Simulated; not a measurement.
# NiHO2 monolayer: parallel and opposed starts, part 2 of 2

A self-consistent run ends on one state, which hangs on the start. Several orders of NiHO2 monolayer are therefore started and their energies compared.

Plane-wave spin-polarised DFT; first run at PBE with U = 6 eV on Ni d; each input names its own settings.

So far, largest site moment (μB): step 4 (start 1: ferro +) 1.26.

**5. Run 2 (antiferro q=(0,1/2,0) +−)**

Level of this step: PBE with U = 6 eV on Ni d; plane-wave spin-polarised DFT, collinear, PAW, self-consistent single point; PAW set soft_1.

Wavevectors q are in fractions of the reciprocal vectors of the first cell as typed.

Now an order with opposed moments, at the same cutoff and smearing.

The shells start from the occupation matrices of the lowest run so far, in the hope that the orders share one orbital state.

This order needs a doubled cell of 8 atoms.

File input.yaml:

```yaml
crystal:
  lattice:
    - [3.03225304, -3.0e-08, 0.0]
    - [-2.68341408, 5.03452596, 0.0]
    - [0.0, 0.0, 18.051092]
  atoms:
    - { symbol: Ni, position: [0.49793856, 0.12448464, 0.4674328], spin: 2.0 }
    - { symbol: Ni, position: [0.49793856, 0.62448464, 0.4674328], spin: -2.0 }
    - { symbol: O, position: [0.73384325, 0.43346081, 0.5353926] }
    - { symbol: O, position: [0.73384325, 0.93346081, 0.5353926] }
    - { symbol: O, position: [0.17528268, 0.29382067, 0.41689916] }
    - { symbol: O, position: [0.17528268, 0.79382067, 0.41689916] }
    - { symbol: H, position: [0.48832751, 0.37208188, 0.57526244] }
    - { symbol: H, position: [0.48832751, 0.87208188, 0.57526244] }
magnetization:
  spin_polarized: true
kpoints:
  mp_grid: { grid: [10, 5, 1] }
hamiltonian:
  xc: pbe
  hubbard:
    occupation_matrices:
      a0_more:
        matrix:
          - [0.9968, -0.0016, -0.0008, -0.001, -0.0015]
          - [-0.0016, 0.9663, 0.0429, 0.0328, -0.0248]
          - [-0.0008, 0.0429, 0.9087, -0.0646, 0.0419]
          - [-0.001, 0.0328, -0.0646, 0.9473, 0.0291]
          - [-0.0015, -0.0248, 0.0419, 0.0291, 0.9711]
      a0_less:
        matrix:
          - [0.9831, 0.0706, 0.0376, 0.0398, 0.0593]
          - [0.0706, 0.5428, 0.0118, -0.0754, -0.3716]
          - [0.0376, 0.0118, 0.527, -0.3293, -0.0039]
          - [0.0398, -0.0754, -0.3293, 0.75, -0.0705]
          - [0.0593, -0.3716, -0.0039, -0.0705, 0.6924]
    sites:
      - { site: 0, l: d, u_eff: 6.0, starting_ns: [{ spin: up, occupation_matrix: a0_more }, { spin: down, occupation_matrix: a0_less }] }
      - { site: 1, l: d, u_eff: 6.0, starting_ns: [{ spin: up, occupation_matrix: a0_less }, { spin: down, occupation_matrix: a0_more }] }
    projectors: ortho-atomic
  pseudopotentials: { kind: paw, paw: { folder: soft_1 } }
scf:
  occupations: { method: fermi_dirac, width: 0.02 }
  lower_state_search: "off"
checkpoint:
  write: ground.run
  compress: false
  write_wavefunctions: false
  write_every: 100000
output:
  write_density: true
  write_potential: true
  elf: true
  volumetric_format: npy
```

Launch:

```bash
> dft run input.yaml --threads 4 --pin off --max-ram 8192MiB --backend cpu --events-out ev --progress --plain --runs-dir out
```

Numbers of over 12 decimals in the logs are rounded to 6 here.

What it wrote:

```text
[...]
Crystal: 8 atoms, lattice volume = 275.567 Å³
Basis set: ecut = 420 eV, 5357 PW (Γ)
Bands: 41, of which v1, the nominal top of the filled ones, is band 31 counted from 1 (30 counted from 0)
Symmetry: 1 space group operations
[...]
k-points: 26 of 50 (time reversal used)
[...]
Starting moments: Σ|m| = 4 μB on 2 of 8 sites
Starting magnetic order: antiferromagnet; a translation exchanges its spin sublattices: spin-degenerate at every k-point
[...]
SCF iter   1: F=—  HF=-13974.785433 eV  |F-HF|=—  |Δ(HF+E_count)|=         —  Δρ=4.99e-2 (↑4.99e-2 ↓4.99e-2)  dr2=1.78e1  dr2_m=1.64e0  M=0.000 μB ∫|m|=3.069 μB  β_m=0.30  ethr=3.10e-3  ⟨swp⟩=7.2  Hψ=4856  notcnv=0  defer=12
[...]
spin=Collinear: Resta preconditioning applied to the charge; magnetization (m = ρ↑ − ρ↓) channel mixes plain (no charge-response kernel on spin).
SCF iter   2: F=—  HF=-13972.450933 eV  |F-HF|=—  |Δ(HF+E_count)|=    2.33e0  Δρ=3.34e-2 (↑3.34e-2 ↓3.34e-2)  dr2=5.62e0  dr2_m=9.45e-1  M=0.000 μB ∫|m|=3.026 μB  β_m=0.30  ethr=3.10e-3  ⟨swp⟩=3.1  Hψ=2354  notcnv=0  defer=120
[...]
SCF iter  22: F=-13971.999528 eV  HF=-13971.999528 eV  |F-HF|=4.28e-8  |Δ(HF+E_count)|=   1.42e-8  Δρ=2.52e-6 (↑2.52e-6 ↓2.52e-6)  dr2=5.17e-8  dr2_m=1.86e-9  M=0.000 μB ∫|m|=3.294 μB  ethr=1.61e-10  ⟨swp⟩=2.6  Hψ=2189  notcnv=0
SCF 1 converged in 22 iterations: F = -13971.999528 eV  dr2 = 5.17e-8
[...]
WARN: The output density's exchange-correlation potential varies sharply where the density is thin. Do not read a vacuum level from v_tot or v_xc, or from such a field of the output density. On a cell that repeats whose density bears no net charge and no dipole along the vacuum's axis use v_es (v_loc + v_h of the components); under efield.dipole_correction with no amplitude use v_es + v_field, which holds any externa [...]
SCF converged after 22 iterations
Magnetization: 0.0000 μB (31.0000 up, 31.0000 down)
Absolute magnetization: 3.3220 μB (∫|ρ↑−ρ↓|, with the PAW one-centre terms)
[...]
Per-site moments (μB) at R_I (Å): [(1.228900, 0.783937), (-1.228900, 0.783937), (-1.6032578521183824e-5, 0.401965), (1.6032578521161405e-5, 0.401965), (0.111379, 0.783937), (-0.111379, 0.783937), (-0.0024733, 0.401965), (0.0024733, 0.401965)]
Free energy (F): -13971.999528 eV
[...]
Internal energy: -13971.999527 eV  (E = F + TS)
E sigma→0 (E₀):  -13971.999527 eV
Entropy (-TS):   -0.000001 eV (-0.000 meV/atom)
Fermi energy:    -2.661652 eV
[...]
--- Specified on-site occupations, and those of the state reported ---
  electrons in the specified blocks: 16.5710 specified, 16.5916 found
  site 1 (l=d) ↑: largest change of an orbital's occupation 0.0329; electrons 3.4953 specified, 3.5205 found; spectral distance 0.0271
  site 0 (l=d) ↓: largest change of an orbital's occupation 0.0329; electrons 3.4953 specified, 3.5205 found; spectral distance 0.0271
[...]
--- Band table (eV; the first three rows and the last of 52) ---
  k-point 0 ↑: bands = [... 27 lower, -4.1191, -3.8478, -3.6682, -2.8761, -1.8870, 0.1092, 0.3424, 0.5138, ... 6 higher]
  k-point 1 ↑: bands = [... 27 lower, -4.2647, -3.8915, -3.5172, -2.9137, -2.0422, -0.0919, 0.3968, 0.7730, ... 6 higher]
  k-point 2 ↑: bands = [... 27 lower, -4.3503, -3.8959, -3.4293, -3.0069, -2.3050, -0.3564, 0.4075, 1.4942, ... 6 higher]
  k-point 25 ↓: bands = [... 27 lower, -4.7924, -4.4786, -3.8446, -3.4908, -2.3830, -0.2001, 0.0287, 3.8771, ... 6 higher]
Occupation matrices written to <dir>
```

It took 11 s on 4 threads of Intel Xeon Platinum 8488C (Sapphire Rapids), shared host; peak memory 1.1 GiB.

Site moment by atom:

| atom | site moment (μB) |
| --- | --- |
| Ni1 | 1.23 |
| Ni2 | -1.23 |
| O3 | 0.00 |
| O4 | 0.00 |
| O5 | 0.11 |
| O6 | -0.11 |
| H7 | 0.00 |
| H8 | 0.00 |

The run ends antiferromagnetic, with moments up to 1.23 μB, 3.32 meV an atom above the first run in free energy.

**6. Start 3: antiferro q=(1/2,0,0) +−**

A self-consistent run from these starting moments shows which magnetic state they lead to.

To compare like with like, the orbital state of the lowest run so far is carried over.

This order needs a doubled cell of 8 atoms.

This run holds the same structure in another cell (a 3.032 → 6.065 Å, b 5.705 → 2.853 Å).

input.yaml, the sections that differ from step 5:

```yaml
crystal:
  lattice:
    - [6.06450608, -6.0e-08, 0.0]
    - [-1.34170704, 2.51726298, 0.0]
    - [0.0, 0.0, 18.051092]
  atoms:
    - { symbol: Ni, position: [0.24896928, 0.24896928, 0.4674328], spin: 2.0 }
    - { symbol: Ni, position: [0.74896928, 0.24896928, 0.4674328], spin: -2.0 }
    - { symbol: O, position: [0.366921625, 0.86692162, 0.5353926] }
    - { symbol: O, position: [0.866921625, 0.86692162, 0.5353926] }
    - { symbol: O, position: [0.08764134, 0.58764134, 0.41689916] }
    - { symbol: O, position: [0.58764134, 0.58764134, 0.41689916] }
    - { symbol: H, position: [0.244163755, 0.74416376, 0.57526244] }
    - { symbol: H, position: [0.744163755, 0.74416376, 0.57526244] }
kpoints:
  mp_grid: { grid: [5, 10, 1] }
# magnetization, hamiltonian, scf, checkpoint: as in step 5
# output: removed
```

What it wrote:

```text
[...]
Free energy (F): -13972.068315 eV
[...]
Internal energy: -13972.068315 eV  (E = F + TS)
E sigma→0 (E₀):  -13972.068315 eV
Fermi energy:    -2.742007 eV
[...]
--- Specified on-site occupations, and those of the state reported ---
  electrons in the specified blocks: 16.5710 specified, 16.5893 found
[...]
Occupation matrices written to <dir>
[key lines of the parts left out:]
SCF converged after 26 iterations
Magnetization: -0.0000 μB (31.0000 up, 31.0000 down)
```

Wall time 18 s (4 threads); peak memory 0.93 GiB; 71 s of CPU time.

Site moment by atom:

| atom | site moment (μB) |
| --- | --- |
| Ni1 | 1.26 |
| Ni2 | -1.26 |
| O3 | -0.02 |
| O4 | 0.02 |
| O5 | -0.44 |
| O6 | 0.44 |
| H7 | 0.00 |
| H8 | 0.00 |

The run ends antiferromagnetic, with moments up to 1.26 μB, 5.28 meV an atom below the first run in free energy.

**7. Run 4 (ferro +)**

The same order again, its shells started from the orbital state of the lowest run.

File input.yaml:

```yaml
crystal:
  lattice:
    - [3.03225304, -3.0e-08, 0.0]
    - [-1.34170704, 2.51726298, 0.0]
    - [0.0, 0.0, 18.051092]
  atoms:
    - { symbol: Ni, position: [0.49793856, 0.24896928, 0.4674328], spin: 2.0 }
    - { symbol: O, position: [0.73384325, 0.86692162, 0.5353926] }
    - { symbol: O, position: [0.17528268, 0.58764134, 0.41689916] }
    - { symbol: H, position: [0.48832751, 0.74416376, 0.57526244] }
magnetization:
  spin_polarized: true
kpoints:
  mp_grid: { grid: [10, 10, 1] }
hamiltonian:
  xc: pbe
  hubbard:
    occupation_matrices:
      a0_more:
        matrix:
          - [0.9966, 0.0005, 0.0002, -0.0012, -0.0018]
          - [0.0005, 0.9715, 0.0427, 0.0366, -0.0251]
          - [0.0002, 0.0427, 0.9141, -0.0692, 0.0462]
          - [-0.0012, 0.0366, -0.0692, 0.9383, 0.0376]
          - [-0.0018, -0.0251, 0.0462, 0.0376, 0.9691]
      a0_less:
        matrix:
          - [0.9767, 0.0733, 0.0391, 0.0448, 0.0666]
          - [0.0733, 0.5584, 0.0336, -0.0725, -0.3602]
          - [0.0391, 0.0336, 0.5133, -0.3199, -0.0031]
          - [0.0448, -0.0725, -0.3199, 0.7609, -0.0798]
          - [0.0666, -0.3602, -0.0031, -0.0798, 0.6957]
    sites:
      - { site: 0, l: d, u_eff: 6.0, starting_ns: [{ spin: up, occupation_matrix: a0_more }, { spin: down, occupation_matrix: a0_less }] }
    projectors: ortho-atomic
  pseudopotentials: { kind: paw, paw: { folder: soft_1 } }
scf:
  occupations: { method: fermi_dirac, width: 0.02 }
  lower_state_search: "off"
checkpoint:
  write: ground.run
  compress: false
  write_wavefunctions: false
  write_every: 100000
```

What it wrote:

```text
[...]
Crystal: 4 atoms, lattice volume = 137.784 Å³
Basis set: ecut = 420 eV, 2665 PW (Γ)
Bands: 21, of which v1, the nominal top of the filled ones, is band 16 counted from 1 (15 counted from 0)
Symmetry: 1 space group operations
k-points: 52 of 100 (time reversal used)
[...]
Starting moments: Σ|m| = 2 μB on 1 of 4 sites
[...]
Free energy (F): -6986.013027 eV
[...]
Internal energy: -6986.011713 eV  (E = F + TS)
E sigma→0 (E₀):  -6986.012370 eV
Entropy (-TS):   -0.001315 eV (-0.329 meV/atom)
Fermi energy:    -2.471366 eV
[...]
--- Specified on-site occupations, and those of the state reported ---
  electrons in the specified blocks: 8.2946 specified, 8.2855 found
[...]
Occupation matrices written to <dir>
[key lines of the parts left out:]
SCF converged after 23 iterations
Magnetization: 1.0000 μB (16.0000 up, 15.0000 down)
```

Elapsed: 9.2 s, on 4 threads; peak memory 0.58 GiB.

The run ends ferromagnetic, with moments up to 1.26 μB.

It ends on the same state as the earlier run of this order.

**8. Run 5 (antiferro q=(0,1/2,0) +−)**

The same order again, its shells started from the orbital state of the lowest run.

Edit input.yaml of step 7 so:

```diff
@@ -3,9 +3,13 @@
     - [3.03225304, -3.0e-08, 0.0]
-    - [-1.34170704, 2.51726298, 0.0]
+    - [-2.68341408, 5.03452596, 0.0]
     - [0.0, 0.0, 18.051092]
   atoms:
-    - { symbol: Ni, position: [0.49793856, 0.24896928, 0.4674328], spin: 2.0 }
-    - { symbol: O, position: [0.73384325, 0.86692162, 0.5353926] }
-    - { symbol: O, position: [0.17528268, 0.58764134, 0.41689916] }
-    - { symbol: H, position: [0.48832751, 0.74416376, 0.57526244] }
+    - { symbol: Ni, position: [0.49793856, 0.12448464, 0.4674328], spin: 2.0 }
+    - { symbol: Ni, position: [0.49793856, 0.62448464, 0.4674328], spin: -2.0 }
+    - { symbol: O, position: [0.73384325, 0.43346081, 0.5353926] }
+    - { symbol: O, position: [0.73384325, 0.93346081, 0.5353926] }
+    - { symbol: O, position: [0.17528268, 0.29382067, 0.41689916] }
+    - { symbol: O, position: [0.17528268, 0.79382067, 0.41689916] }
+    - { symbol: H, position: [0.48832751, 0.37208188, 0.57526244] }
+    - { symbol: H, position: [0.48832751, 0.87208188, 0.57526244] }
 magnetization:
@@ -13,3 +17,3 @@
 kpoints:
-  mp_grid: { grid: [10, 10, 1] }
+  mp_grid: { grid: [10, 5, 1] }
 hamiltonian:
@@ -34,2 +38,3 @@
       - { site: 0, l: d, u_eff: 6.0, starting_ns: [{ spin: up, occupation_matrix: a0_more }, { spin: down, occupation_matrix: a0_less }] }
+      - { site: 1, l: d, u_eff: 6.0, starting_ns: [{ spin: up, occupation_matrix: a0_less }, { spin: down, occupation_matrix: a0_more }] }
     projectors: ortho-atomic
```

What it wrote:

```text
[...]
Crystal: 8 atoms, lattice volume = 275.567 Å³
Basis set: ecut = 420 eV, 5357 PW (Γ)
Bands: 41, of which v1, the nominal top of the filled ones, is band 31 counted from 1 (30 counted from 0)
Symmetry: 1 space group operations
[...]
k-points: 26 of 50 (time reversal used)
[...]
Starting moments: Σ|m| = 4 μB on 2 of 8 sites
[...]
Free energy (F): -13971.999527 eV
[...]
Internal energy: -13971.999527 eV  (E = F + TS)
E sigma→0 (E₀):  -13971.999527 eV
Entropy (-TS):   -0.000001 eV (-0.000 meV/atom)
Fermi energy:    -2.661753 eV
[...]
--- Specified on-site occupations, and those of the state reported ---
  electrons in the specified blocks: 16.5892 specified, 16.5916 found
[...]
Occupation matrices written to <dir>
[key lines of the parts left out:]
SCF converged after 22 iterations
Magnetization: 0.0000 μB (31.0000 up, 31.0000 down)
```

Elapsed: 8.8 s, on 4 threads; peak memory 0.88 GiB; 34 s of CPU time.

The run ends antiferromagnetic, with moments up to 1.23 μB, 3.32 meV an atom above the first run in free energy.

It ends on the same state as the earlier run of this order.

**9. Energies of the orders**

Lowest of the starts tried; no proof of the ground state. Ranking, by row:

| typed order | final state | order kept | energy over the lowest (meV an atom) | energy (meV a magnetic atom) | largest moment (μB) | net moment (μB a cell) | atoms |
| --- | --- | --- | --- | --- | --- | --- | --- |
| antiferro q=(1/2,0,0) +- | antiferromagnetic | yes | 0 | 0 | 1.256 | 0 | 8 |
| ferro + | ferromagnetic | yes | 5.282 | 21.13 | 1.261 | 1 | 4 |
| antiferro q=(0,1/2,0) +- | antiferromagnetic | yes | 8.598 | 34.39 | 1.229 | 0 | 8 |

**10. Against a Heisenberg model**

Couplings from a run on the lowest state (constrained moments), for some of the shells:

| pair | distance (Å) | mean J (meV) | range within the shell (meV) |
| --- | --- | --- | --- |
| Ni–Ni | 2.85 | 5.00 | 0 |
| Ni–Ni | 3.03 | -3.99 | 0 |
| Ni–Ni | 5.05 | 0.323 | 0 |
| Ni–Ni | 5.35 | -0.300 | 0 |
| Ni–Ni | 5.71 | 0.325 | 0 |
| Ni–Ni | 6.06 | 0.253 | 0 |
| Ni–Ni | 7.62 | -0.0343 | 0 |
| Ni–Ni | 7.82 | -0.0106 | 0 |

With E = −Σ J e·e over ordered pairs, summed pair by pair out to 8.15 Å, the orders cost (meV a magnetic atom):

| typed order | self-consistent | from the couplings |
| --- | --- | --- |
| antiferro q=(1/2,0,0) +- | 0.0 | 0.0 |
| ferro + | 21.1 | 29.7 |
| antiferro q=(0,1/2,0) +- | 34.4 | 33.6 |

**11. What came out**

```
lowest state found                : antiferromagnetic (typed antiferro q=(1/2,0,0) +−)
largest site moment in that state : 1.26 μB
net moment a cell in that state   : 0 μB
next state                        : ferromagnetic, 21.1 meV a magnetic atom higher
```

**Reading.** Of the runs that finished, the antiferromagnetic state from the start «antiferro q=(1/2,0,0) +−» lies lowest, with moments up to 1.26 μB, 21 meV a magnetic atom below the next, a ferromagnetic state. The moments on Ni change by no more than 3 % between the orders, so they keep their size. The couplings rank the orders as the self-consistent runs do; the largest miss is 8.58 meV, on an order at 21.1 meV.

What this leaves open: Only free energies at a smearing of 0.02 eV are compared; with states at the Fermi level the differences shift at zero width. Only the starts of this study were tried; further patterns, canted and longer-period orders are not in the ranking. The program's own search for lower states was off in the run that this rests on.

[Logs and program files are shortened in this print: banners, set-up blocks, solver, clock and traceback lines can be left out without a mark of their own.]

[Logs are printed without paths, hosts, clocks, repeated set-up lines and the standing remarks that a program may print on its own settings, such as how far it seeks lower states.]

[Hosts, paths, dates, database ids (printed as entryN), source tags and the programs' standing remarks are cut or masked in the printed files.]

[Where a cell is said to come from a database of computed structures, the database is the Materials Project.]
